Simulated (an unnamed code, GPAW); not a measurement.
## Polarisability and absorbance of two-dimensional ZnF2 (model structure)

Wanted: the polarisability per area and the absorbance of a ZnF2 (model structure) sheet. The cell was made here by substitution or stacking, whether or not such a phase is known. The cell is first relaxed with the unnamed code.

Main program and level: GPAW 26.7.0; DFT, RPBE, plane-wave PAW (GPAW data sets), scalar-relativistic, RPA, optical limit.

## (1) The structure

The cell holds 3 atoms: 1 Zn and 2 F. Cell: a = 2.781 Å, b = 2.781 Å, c = 27.809 Å, α = 90.0°, β = 90.0°, γ = 90.0°. All Cl replaced by F in a single layer of ZnCl2. Vacuum lies along c. The height across the vacuum is the one that the program set for its solve, not the one typed.

## (2) Relaxation

The structure was built or cut out here, so it is relaxed before any spectrum is computed.

This step: DFT, RPBE, plane-wave PAW, default files, scalar-relativistic, relaxation (unnamed code).

File input.yaml:

```yaml
crystal:
  lattice:
    - [2.78067485, 0.0, 0.0]
    - [0.0, 2.78067485, 0.0]
    - [0.0, 0.0, 18.6675]
  atoms:
    - { symbol: Zn, position: [0.0, 0.0, 0.5] }
    - { symbol: F, position: [0.5, 0.0, 0.55369536] }
    - { symbol: F, position: [0.0, 0.5, 0.44630464] }
  periodic: [true, true, false]
kpoints:
  mp_grid: { grid: [8, 8, 1] }
scf:
  occupations: { method: fermi_dirac, width: 0.05 }
hamiltonian:
  xc: rpbe
output:
  forces: true
  stress: true
  write_density: true
  write_potential: true
  elf: true
  volumetric_format: npy
relax:
  f_tol: 0.02
  max_steps: 50
  cell: {}
```

On the command line:

```console
> dft run input.yaml --threads 1 --pin off --max-ram 4096MiB --backend cpu --events-out ev --progress --plain --runs-dir out
```

Numbers of over 12 decimals in the logs are rounded to 6 here.

Output:

```text
Warning: crystal.periodic: the lattice vector that does not repeat stood 0.000° off the slab's normal, 18.668 Å along it as the deck builds it. The run solves the slab on a vector along the normal, 27.809 Å long, with every atom where it was (on the deck's vector they left 16.66 Å outside them, and the widest stretch free of ions among them is 1.00 Å). A fractional position that the run reports is one of the run's ce [...]
crystal.periodic: the lattice vector that does not repeat stood 0.000° off the slab's normal, 18.668 Å along it as the deck builds it. The run solves the slab on a vector along the normal, 27.809 Å long, with every atom where it was (on the deck's vector they left 16.66 Å outside them, and the widest stretch free of ions among them is 1.00 Å). A fractional position that the run reports is one of the run's cell, which [...]
Engine: dft, aarch64-unknown-linux-gnu
Pseudopotentials: kind: paw
Pseudopotential: Zn, paw, valence charge 12, recommended cutoff 420 eV (normal), Zn.paw
Pseudopotential: F, paw, valence charge 7, recommended cutoff 420 eV (normal), F.paw
Functional definition: RPBE
  parameter kappa = 0.804
  parameter beta = 0.066725
  exchange = rpbe_x(kappa = kappa, mu = beta*pi^2/3)
  correlation = pbe_c(beta = beta)
Crystal: 3 atoms, lattice volume = 215.027 Å³
Basis set: ecut = 420 eV, 4273 PW (Γ), exchange–correlation on 40×40×384 points (8 copies of the dense FFT grid, shifted against one another)
Bands: 17, of which v1, the nominal top of the filled ones, is band 13 counted from 1 (12 counted from 0)
Symmetry: 8 space group operations
Space group: P-4m2 (ITA 115), of the structure as read, at distance tolerance 6.0e-5 Å
k-points: 15 of 64
Non-local potential: Zn, projectors of the file, l = 0: 2, l = 1: 2, l = 2: 3, l = 3: 1
Non-local potential: F, projectors of the file, l = 0: 2, l = 1: 2, l = 2: 1
PAW form: soft (Blöchl's): semilocal exchange-correlation on the pseudo side does not see the compensation charge
PAW frozen core: Zn, regenerated for the run's functional, and the local potential with it (the file was generated under x = pbe(κ = 0.804, μ = 0.219515), c = pbe(β = 0.066725))
PAW frozen core: F, regenerated for the run's functional, and the local potential with it (the file was generated under x = pbe(κ = 0.804, μ = 0.219515), c = pbe(β = 0.066725))
PAW one-centre angular grid: Zn, 590 points (default); XC on 64 Gauss nodes
PAW one-centre angular grid: F, 110 points (default); XC on 64 Gauss nodes
Initial density: superposition of atomic densities (neutral atoms: chi_scale 0, normalization atom), corrected by the library's trained network
Initial wavefunctions: pseudopotential atomic-orbital guess
Functional: x = rpbe, c = pbe(β = 0.066725)
SCF iter   1: F=—  HF=-4943.902608 eV  |F-HF|=—  |Δ(HF+E_count)|=         —  Δρ=3.05e-3  dr2=1.67e-2  ethr=1.77e-3  ⟨swp⟩=9.9  Hψ=1939  notcnv=0
preconditioner: auto → none  [insulator: Δε(μ)=4.594 eV  Ē_g=16.498 eV  σ=0.050 eV  W_gap=1.00  n_scr=16 (ndim 8)  ℏωp=12.9 eV  f_vac=0.831  D(μ)=0.00/eV (n_scr^D=0)  ε∞_Penn≈1.6]
SCF iter   2: F=—  HF=-4943.901206 eV  |F-HF|=—  |Δ(HF+E_count)|=   1.40e-3  Δρ=1.40e-3  dr2=1.81e-3  ethr=6.42e-5  ⟨swp⟩=3.6  Hψ=775  notcnv=0
SCF iter   3: F=—  HF=-4943.901614 eV  |F-HF|=—  |Δ(HF+E_count)|=   4.08e-4  Δρ=4.57e-4  dr2=3.74e-4  ethr=6.96e-6  ⟨swp⟩=2.5  Hψ=550  notcnv=0
SCF iter   4: F=—  HF=-4943.902536 eV  |F-HF|=—  |Δ(HF+E_count)|=   9.23e-4  Δρ=1.20e-4  dr2=4.34e-5  ethr=1.44e-6  ⟨swp⟩=3.9  Hψ=565  notcnv=0
SCF iter   5: F=—  HF=-4943.902411 eV  |F-HF|=—  |Δ(HF+E_count)|=   1.25e-4  Δρ=4.52e-5  dr2=2.83e-6  ethr=1.67e-7  ⟨swp⟩=3.9  Hψ=649  notcnv=0
SCF iter   6: F=—  HF=-4943.902418 eV  |F-HF|=—  |Δ(HF+E_count)|=   6.20e-6  Δρ=1.21e-5  dr2=2.41e-7  ethr=1.09e-8  ⟨swp⟩=2.7  Hψ=562  notcnv=0
SCF iter   7: F=-4943.902418 eV  HF=-4943.902418 eV  |F-HF|=4.10e-8  |Δ(HF+E_count)|=   4.64e-7  Δρ=3.99e-6  dr2=3.36e-8  ethr=3.85e-10  ⟨swp⟩=12.3  Hψ=2272  notcnv=0
SCF 1 converged in 7 iterations: F = -4943.902418 eV  dr2 = 3.36e-8
  greatest PAW one-centre occupation: 0.991 electrons in one spin orbital (limit 2), on the Zn atom at site 0 (counted from 0), in its partial waves of l = 2
relax step   1: F+E_penalty+E_count = -4943.90241796 eV  Δ(F+E_penalty+E_count) = +0.000e0 eV  max|allowed force component| = 5.667e0 eV/Å  Δτ_max = 0.0000 Å  P = +30.035 N/m  Ω = 215.027 Å³  fix = [c, alpha, beta]  reactions: c +0.000 N/m  (7 SCF iters, dr2 threshold 1.00e-7 eV, accepted)
Crystal: 3 atoms, lattice volume = 237.009 Å³
Basis set: ecut = 420 eV, 4561 PW (Γ), exchange–correlation on 40×40×384 points (8 copies of the dense FFT grid, shifted against one another)
Initial density: handed on by an earlier stage of this run
Initial wavefunctions: those handed on with the density
iter 1 solved again at ethr=3.47e-4 eV; its pass at ethr=3.10e-3 eV (dr2=9.03e-2 eV) is discarded
SCF iter   1: F=—  HF=-4945.362815 eV  |F-HF|=—  |Δ(HF+E_count)|=         —  Δρ=7.84e-3  dr2=8.90e-2  ethr=3.47e-4  ⟨swp⟩=1.7  Hψ=2002  notcnv=0
preconditioner: auto → none  [insulator: Δε(μ)=4.366 eV  Ē_g=15.458 eV  σ=0.050 eV  W_gap=1.00  n_scr=16 (ndim 8)  ℏωp=12.3 eV  f_vac=0.832  D(μ)=0.00/eV (n_scr^D=0)  ε∞_Penn≈1.6]
SCF iter   2: F=—  HF=-4945.338153 eV  |F-HF|=—  |Δ(HF+E_count)|=   2.47e-2  Δρ=3.11e-3  dr2=1.09e-2  ethr=3.42e-4  ⟨swp⟩=3.8  Hψ=654  notcnv=0
SCF iter   3: F=—  HF=-4945.335982 eV  |F-HF|=—  |Δ(HF+E_count)|=   2.17e-3  Δρ=9.26e-4  dr2=7.61e-4  ethr=4.18e-5  ⟨swp⟩=2.5  Hψ=529  notcnv=0
SCF iter   4: F=—  HF=-4945.336953 eV  |F-HF|=—  |Δ(HF+E_count)|=   9.71e-4  Δρ=3.43e-4  dr2=1.43e-4  ethr=2.93e-6  ⟨swp⟩=3.2  Hψ=590  notcnv=0
SCF iter   5: F=—  HF=-4945.336839 eV  |F-HF|=—  |Δ(HF+E_count)|=   1.14e-4  Δρ=1.34e-4  dr2=2.25e-5  ethr=5.49e-7  ⟨swp⟩=2.4  Hψ=460  notcnv=0
SCF iter   6: F=—  HF=-4945.336856 eV  |F-HF|=—  |Δ(HF+E_count)|=   1.69e-5  Δρ=2.58e-5  dr2=1.00e-6  ethr=8.65e-8  ⟨swp⟩=2.5  Hψ=483  notcnv=0
SCF iter   7: F=-4945.336858 eV  HF=-4945.336858 eV  |F-HF|=8.13e-9  |Δ(HF+E_count)|=   1.94e-6  Δρ=4.44e-6  dr2=2.00e-8  ethr=1.15e-9  ⟨swp⟩=12.2  Hψ=2293  notcnv=0
SCF 2 converged in 7 iterations: F = -4945.336858 eV  dr2 = 2.00e-8
  greatest PAW one-centre occupation: 0.990 electrons in one spin orbital (limit 2), on the Zn atom at site 0 (counted from 0), in its partial waves of l = 2
[...]
relax step   9: F+E_penalty+E_count = -4946.36714424 eV  Δ(F+E_penalty+E_count) = -1.840e-2 eV  max|allowed force component| = 6.265e-2 eV/Å  Δτ_max = 0.0802 Å  P = -0.380 N/m  Ω = 317.133 Å³  energy of the carried Pulay correction = -5.089e-2 eV  fix = [c, alpha, beta]  reactions: c -0.000 N/m  (7 SCF iters, dr2 threshold 3.00e-7 eV, accepted)
relax step  10: F+E_penalty+E_count = -4946.37118544 eV  Δ(F+E_penalty+E_count) = -4.041e-3 eV  max|allowed force component| = 1.476e-2 eV/Å  Δτ_max = 0.0018 Å  P = +0.000 N/m  Ω = 314.708 Å³  energy of the carried Pulay correction = -4.774e-2 eV  fix = [c, alpha, beta]  reactions: c +0.000 N/m  (5 SCF iters, dr2 threshold 2.51e-7 eV, accepted)
relax step  11: F+E_penalty+E_count = -4946.44354693 eV  Δ(F+E_penalty+E_count) = -7.236e-2 eV  max|allowed force component| = 2.673e-3 eV/Å  Δτ_max = 0.0000 Å  P = +0.884 N/m  Ω = 314.708 Å³  fix = [c, alpha, beta]  reactions: c +0.000 N/m  stress off target by 8.84e-1 N/m on what of the cell is left free  SCF on the basis re-selected at this cell (its energy is not comparable with the rows above)  (9 SCF iters)
relax step  12: F+E_penalty+E_count = -4946.45158104 eV  Δ(F+E_penalty+E_count) = -8.034e-3 eV  max|allowed force component| = 1.183e-3 eV/Å  Δτ_max = 0.0373 Å  P = +0.355 N/m  Ω = 325.200 Å³  energy of the carried Pulay correction = -6.373e-3 eV  fix = [c, alpha, beta]  reactions: c +0.000 N/m  (7 SCF iters, dr2 threshold 3.00e-7 eV, accepted)
relax step  13: F+E_penalty+E_count = -4946.44900900 eV  Δ(F+E_penalty+E_count) = +2.572e-3 eV  max|allowed force component| = 2.149e-3 eV/Å  Δτ_max = 0.0257 Å  P = -0.003 N/m  Ω = 332.362 Å³  energy of the carried Pulay correction = -1.179e-2 eV  fix = [c, alpha, beta]  reactions: c -0.000 N/m  (6 SCF iters, dr2 threshold 2.19e-7 eV, accepted)
relax step  14: F+E_penalty+E_count = -4946.46218404 eV  Δ(F+E_penalty+E_count) = -1.318e-2 eV  max|allowed force component| = 7.597e-4 eV/Å  Δτ_max = 0.0000 Å  P = +0.091 N/m  Ω = 332.362 Å³  fix = [c, alpha, beta]  reactions: c +0.000 N/m  stress off target by 9.14e-2 N/m on what of the cell is left free  SCF on the basis re-selected at this cell (its energy is not comparable with the rows above)  (9 SCF iters)
relax step  15: F+E_penalty+E_count = -4946.46145082 eV  Δ(F+E_penalty+E_count) = +7.332e-4 eV  max|allowed force component| = 8.592e-4 eV/Å  Δτ_max = 0.0064 Å  P = +0.006 N/m  Ω = 334.180 Å³  energy of the carried Pulay correction = -9.321e-4 eV  fix = [c, alpha, beta]  reactions: c +0.000 N/m  (5 SCF iters, dr2 threshold 1.45e-8 eV, accepted)
iter 1 solved again at ethr=1.70e-7 eV; its pass at ethr=3.10e-3 eV (dr2=4.43e-5 eV) is discarded
SCF iter   1: F=—  HF=-4946.461453 eV  |F-HF|=—  |Δ(HF+E_count)|=         —  Δρ=5.01e-5  dr2=5.29e-7  ethr=1.70e-7  ⟨swp⟩=4.5  Hψ=2555  notcnv=0
preconditioner: auto → none  [insulator: Δε(μ)=4.493 eV  Ē_g=14.027 eV  σ=0.050 eV  W_gap=1.00  n_scr=14 (ndim 8)  ℏωp=10.4 eV  f_vac=0.841  D(μ)=0.00/eV (n_scr^D=0)  ε∞_Penn≈1.5]
SCF iter   2: F=—  HF=-4946.462109 eV  |F-HF|=—  |Δ(HF+E_count)|=   6.56e-4  Δρ=2.49e-5  dr2=2.61e-7  ethr=2.03e-9  ⟨swp⟩=2.7  Hψ=525  notcnv=0
SCF iter   3: F=—  HF=-4946.462381 eV  |F-HF|=—  |Δ(HF+E_count)|=   2.72e-4  Δρ=1.20e-5  dr2=5.38e-8  ethr=1.00e-9  ⟨swp⟩=2.0  Hψ=420  notcnv=0
SCF iter   4: F=—  HF=-4946.462520 eV  |F-HF|=—  |Δ(HF+E_count)|=   1.39e-4  Δρ=1.02e-6  dr2=9.13e-10  ethr=2.07e-10  ⟨swp⟩=2.9  Hψ=582  notcnv=0
SCF iter   5: F=—  HF=-4946.462522 eV  |F-HF|=—  |Δ(HF+E_count)|=   2.73e-6  Δρ=4.67e-7  dr2=3.00e-10  ethr=3.51e-12  ⟨swp⟩=2.3  Hψ=455  notcnv=0
SCF iter   6: F=—  HF=-4946.462523 eV  |F-HF|=—  |Δ(HF+E_count)|=   5.64e-7  Δρ=1.54e-7  dr2=2.78e-11  ethr=1.15e-12  ⟨swp⟩=2.1  Hψ=433  notcnv=0
iter 7 met the thresholds in force, and the SCF goes on: an eigenvalue changes by 3.53 meV, over its tolerance of 1.01 meV (output.eigenvalues, Limitations)
SCF iter   7: F=-4946.462523 eV  HF=-4946.462523 eV  |F-HF|=2.05e-8  |Δ(HF+E_count)|=   2.20e-7  Δρ=3.05e-8  dr2=1.47e-12  ethr=1.00e-12  ⟨swp⟩=11.1  Hψ=1664  notcnv=0
SCF iter   8: F=-4946.462523 eV  HF=-4946.462523 eV  |F-HF|=4.73e-11  |Δ(HF+E_count)|=   2.05e-8  Δρ=4.06e-9  dr2=2.63e-14  ethr=1.00e-12  ⟨swp⟩=5.2  Hψ=1232  notcnv=0
SCF 16 converged in 8 iterations: F = -4946.462523 eV  dr2 = 2.63e-14
relax step  16: F+E_penalty+E_count = -4946.46252329 eV  Δ(F+E_penalty+E_count) = -1.072e-3 eV  max|allowed force component| = 6.221e-4 eV/Å  Δτ_max = 0.0000 Å  P = +0.012 N/m  Ω = 334.180 Å³  fix = [c, alpha, beta]  reactions: c +0.000 N/m  stress off target by 1.23e-2 N/m on what of the cell is left free  SCF on the basis re-selected at this cell (its energy is not comparable with the rows above)  (8 SCF iters)
basis re-selected at this cell: Δ(F+E_penalty+E_count) = -1.072e-3 eV, ΔP = +0.007 N/m vs the last step (what re-selecting the basis moved, of the pressure what is left beyond the Pulay correction that the steps carried, after the strain that the cell walked since its last selection, with what the two solves' SCF thresholds leave and, on support functions, any second-order correction that the steps lacked; it is no m [...]
SCF converged after 8 iterations
an eigenvalue changed by more than its tolerance at an iteration that met the thresholds in force, so the SCF went on 1 time: the last check found none over its tolerance
Free energy (F): -4946.462523 eV
Harris-Foulkes:  -4946.462523 eV  (|F-HF|=4.73e-11)
Internal energy: -4946.462523 eV  (E = F + TS)
E sigma→0 (E₀):  -4946.462523 eV
Fermi energy:    -6.325505 eV
--- Per-component energies (eV) ---
  E_band       = -354.319632
  E_kinetic    = 541.750985
  E_local      = -34039.728531  (includes V_loc(G=0)·N_el)
  E_nonlocal   = 768.144475
  E_hartree    = 16584.624153
  E_xc         = -295.291572
  E_vxc        = -252.449651  (∫ρ·V_xc dr)
  E_paw        = -2245.302646  (= ΣΔE_a)
  E_vpaw       = -541.289073  (= ΣTr[D̂ρ^β])
  E_aug_tail   = 0.003840  (compensation charges beyond the density's cutoff)
  E_ewald      = 13739.456385
  E_core_change = -0.119613  (= ΣΔE_core)
  E_smearing   = -0.000000  (= −TS)
  E_closure    = -0.000000  (closes the sum)
  Σ components = -4946.462523   (vs F -4946.462523, Δ=0.00e0)
--- Forces (eV/Å), atoms counted from 1 ---
  atom   1  Zn     0.00000000     0.00000000     0.00000000
  atom   2  F      0.00000000     0.00000000    -0.00062213
  atom   3  F      0.00000000     0.00000000     0.00062213
  max |Σ_I F_I| component: 0.00e0 eV/Å
--- 2D stress c σ (N/m, compression-positive) ---
        0.012273       0.000000       0.000000
        0.000000       0.012273       0.000000
        0.000000       0.000000       0.000000
  P = ½ c Tr σ = 0.0123 N/m
--- Band table (eV; the first three rows and the last of 15) ---
  k-point 0: bands = [... 9 lower, -9.9840, -8.8410, -8.8410, -8.7545, -4.1512, -1.2446 (-1.2446°), -0.0850, 0.2419]
  k-point 1: bands = [... 9 lower, -9.9905, -9.0129, -8.8599, -8.6797, -3.8533, -1.0413 (-1.0413°), 0.0994, 0.4410]
  k-point 2: bands = [... 9 lower, -9.7642, -9.2241, -8.9181, -8.6683, -3.0941, -0.4654 (-0.4654°), 0.6391, 1.0298]
  k-point 14: bands = [... 9 lower, -10.0916, -9.4884, -9.4617, -9.3511, 0.8775, 1.6429, 1.6429, 3.5370]
  ° read free of the cell's end (the report's vacuum.weakly_bound_levels)
--- Relaxed structure (12 steps of the walk, 12 accepted, 4 SCFs on fresh bases) ---
  F+E_penalty+E_count = -4946.46252329 eV   max|allowed force component| = 6.221e-4 eV/Å   (the final SCF, on the basis selected at the relaxed cell)
  cell:  # Å, volume = 334.1795 Å³
    - [3.466521, 0, 0]
    - [0, 3.466521, 0.0]
    - [0, 0.0, 27.809433]
  atoms:
    - { symbol: Zn, position: [0, 0, 0.335633] }
    - { symbol: F, position: [0.500000, 0, 0.368498] }
    - { symbol: F, position: [0, 0.500000, 0.302767] }
```

The job ended after 1.8 min (1 thread of Arm Neoverse V1, shared host; peak memory 0.46 GiB).

With the open boundary the program solves in a cell lengthened to 27.8 Å along the normal; volumes below are of that cell.

Relaxation path:

```csv
step,energy less that of the first step (eV),largest force component (eV/Å),volume (Å³)
1,0.0000,5.6670,215.03
2,-1.4344,2.7459,237.01
3,-2.0482,0.8965,259.53
4,-2.1331,0.2161,272.00
5,-2.1370,0.0762,272.28
6,-2.1386,0.0014,271.04
7*,-2.3380,0.0374,271.04
8,-2.4463,0.0107,292.19
9,-2.4647,0.0626,317.13
10,-2.4688,0.0148,314.71
11*,-2.5411,0.0027,314.71
12,-2.5492,0.0012,325.20
13,-2.5466,0.0021,332.36
14*,-2.5598,0.0008,332.36
15,-2.5590,0.0009,334.18
16*,-2.5601,0.0006,334.18
```

Relaxation steps marked * repeat the geometry before them on a plane-wave basis chosen anew for their cell, so energy and pressure can jump there.

Forces are held to the 8 operations that the run works with; a distortion that breaks them can't arise in this run.

```csv
cell as run,before,after,change
a (Å),2.781,3.467,+24.7 %
b (Å),2.781,3.467,+24.7 %
```

The atoms that moved most (Å, along periodic axes as changes of fractional coordinates times the final cell, across vacuum about the mean position):

```csv
atom,dx,dy,dz,length
F3,0.000,0.000,0.088,0.088
F2,0.000,0.000,-0.088,0.088
```

Final coordinates:

```cif
data_structure
_symmetry_space_group_name_H-M 'P 1'
_symmetry_Int_Tables_number 1
_cell_length_a 3.4665
_cell_length_b 3.4665
_cell_length_c 27.8094
_cell_angle_alpha 90.000
_cell_angle_beta 90.000
_cell_angle_gamma 90.000
_cell_volume 334.18
loop_
_atom_site_label
_atom_site_type_symbol
_atom_site_fract_x
_atom_site_fract_y
_atom_site_fract_z
_atom_site_occupancy
Zn1 Zn 0.00000 0.00000 0.33563 1
F2 F 0.50000 0.00000 0.36850 1
F3 F 0.00000 0.50000 0.30277 1
```

The relaxation ends with a largest force component of 6.2e-4 eV/Å.

(Part 1 of 2 ends here.)

[Machine, clock and banner lines and Python warnings are left out of the logs.]

[Logs are printed without paths, hosts, clocks, repeated set-up lines and the standing remarks that a program may print on its own settings, such as how far it seeks lower states.]

[Hosts, paths, dates, database ids (printed as entryN), source tags and the programs' standing remarks are cut or masked in the printed files.]
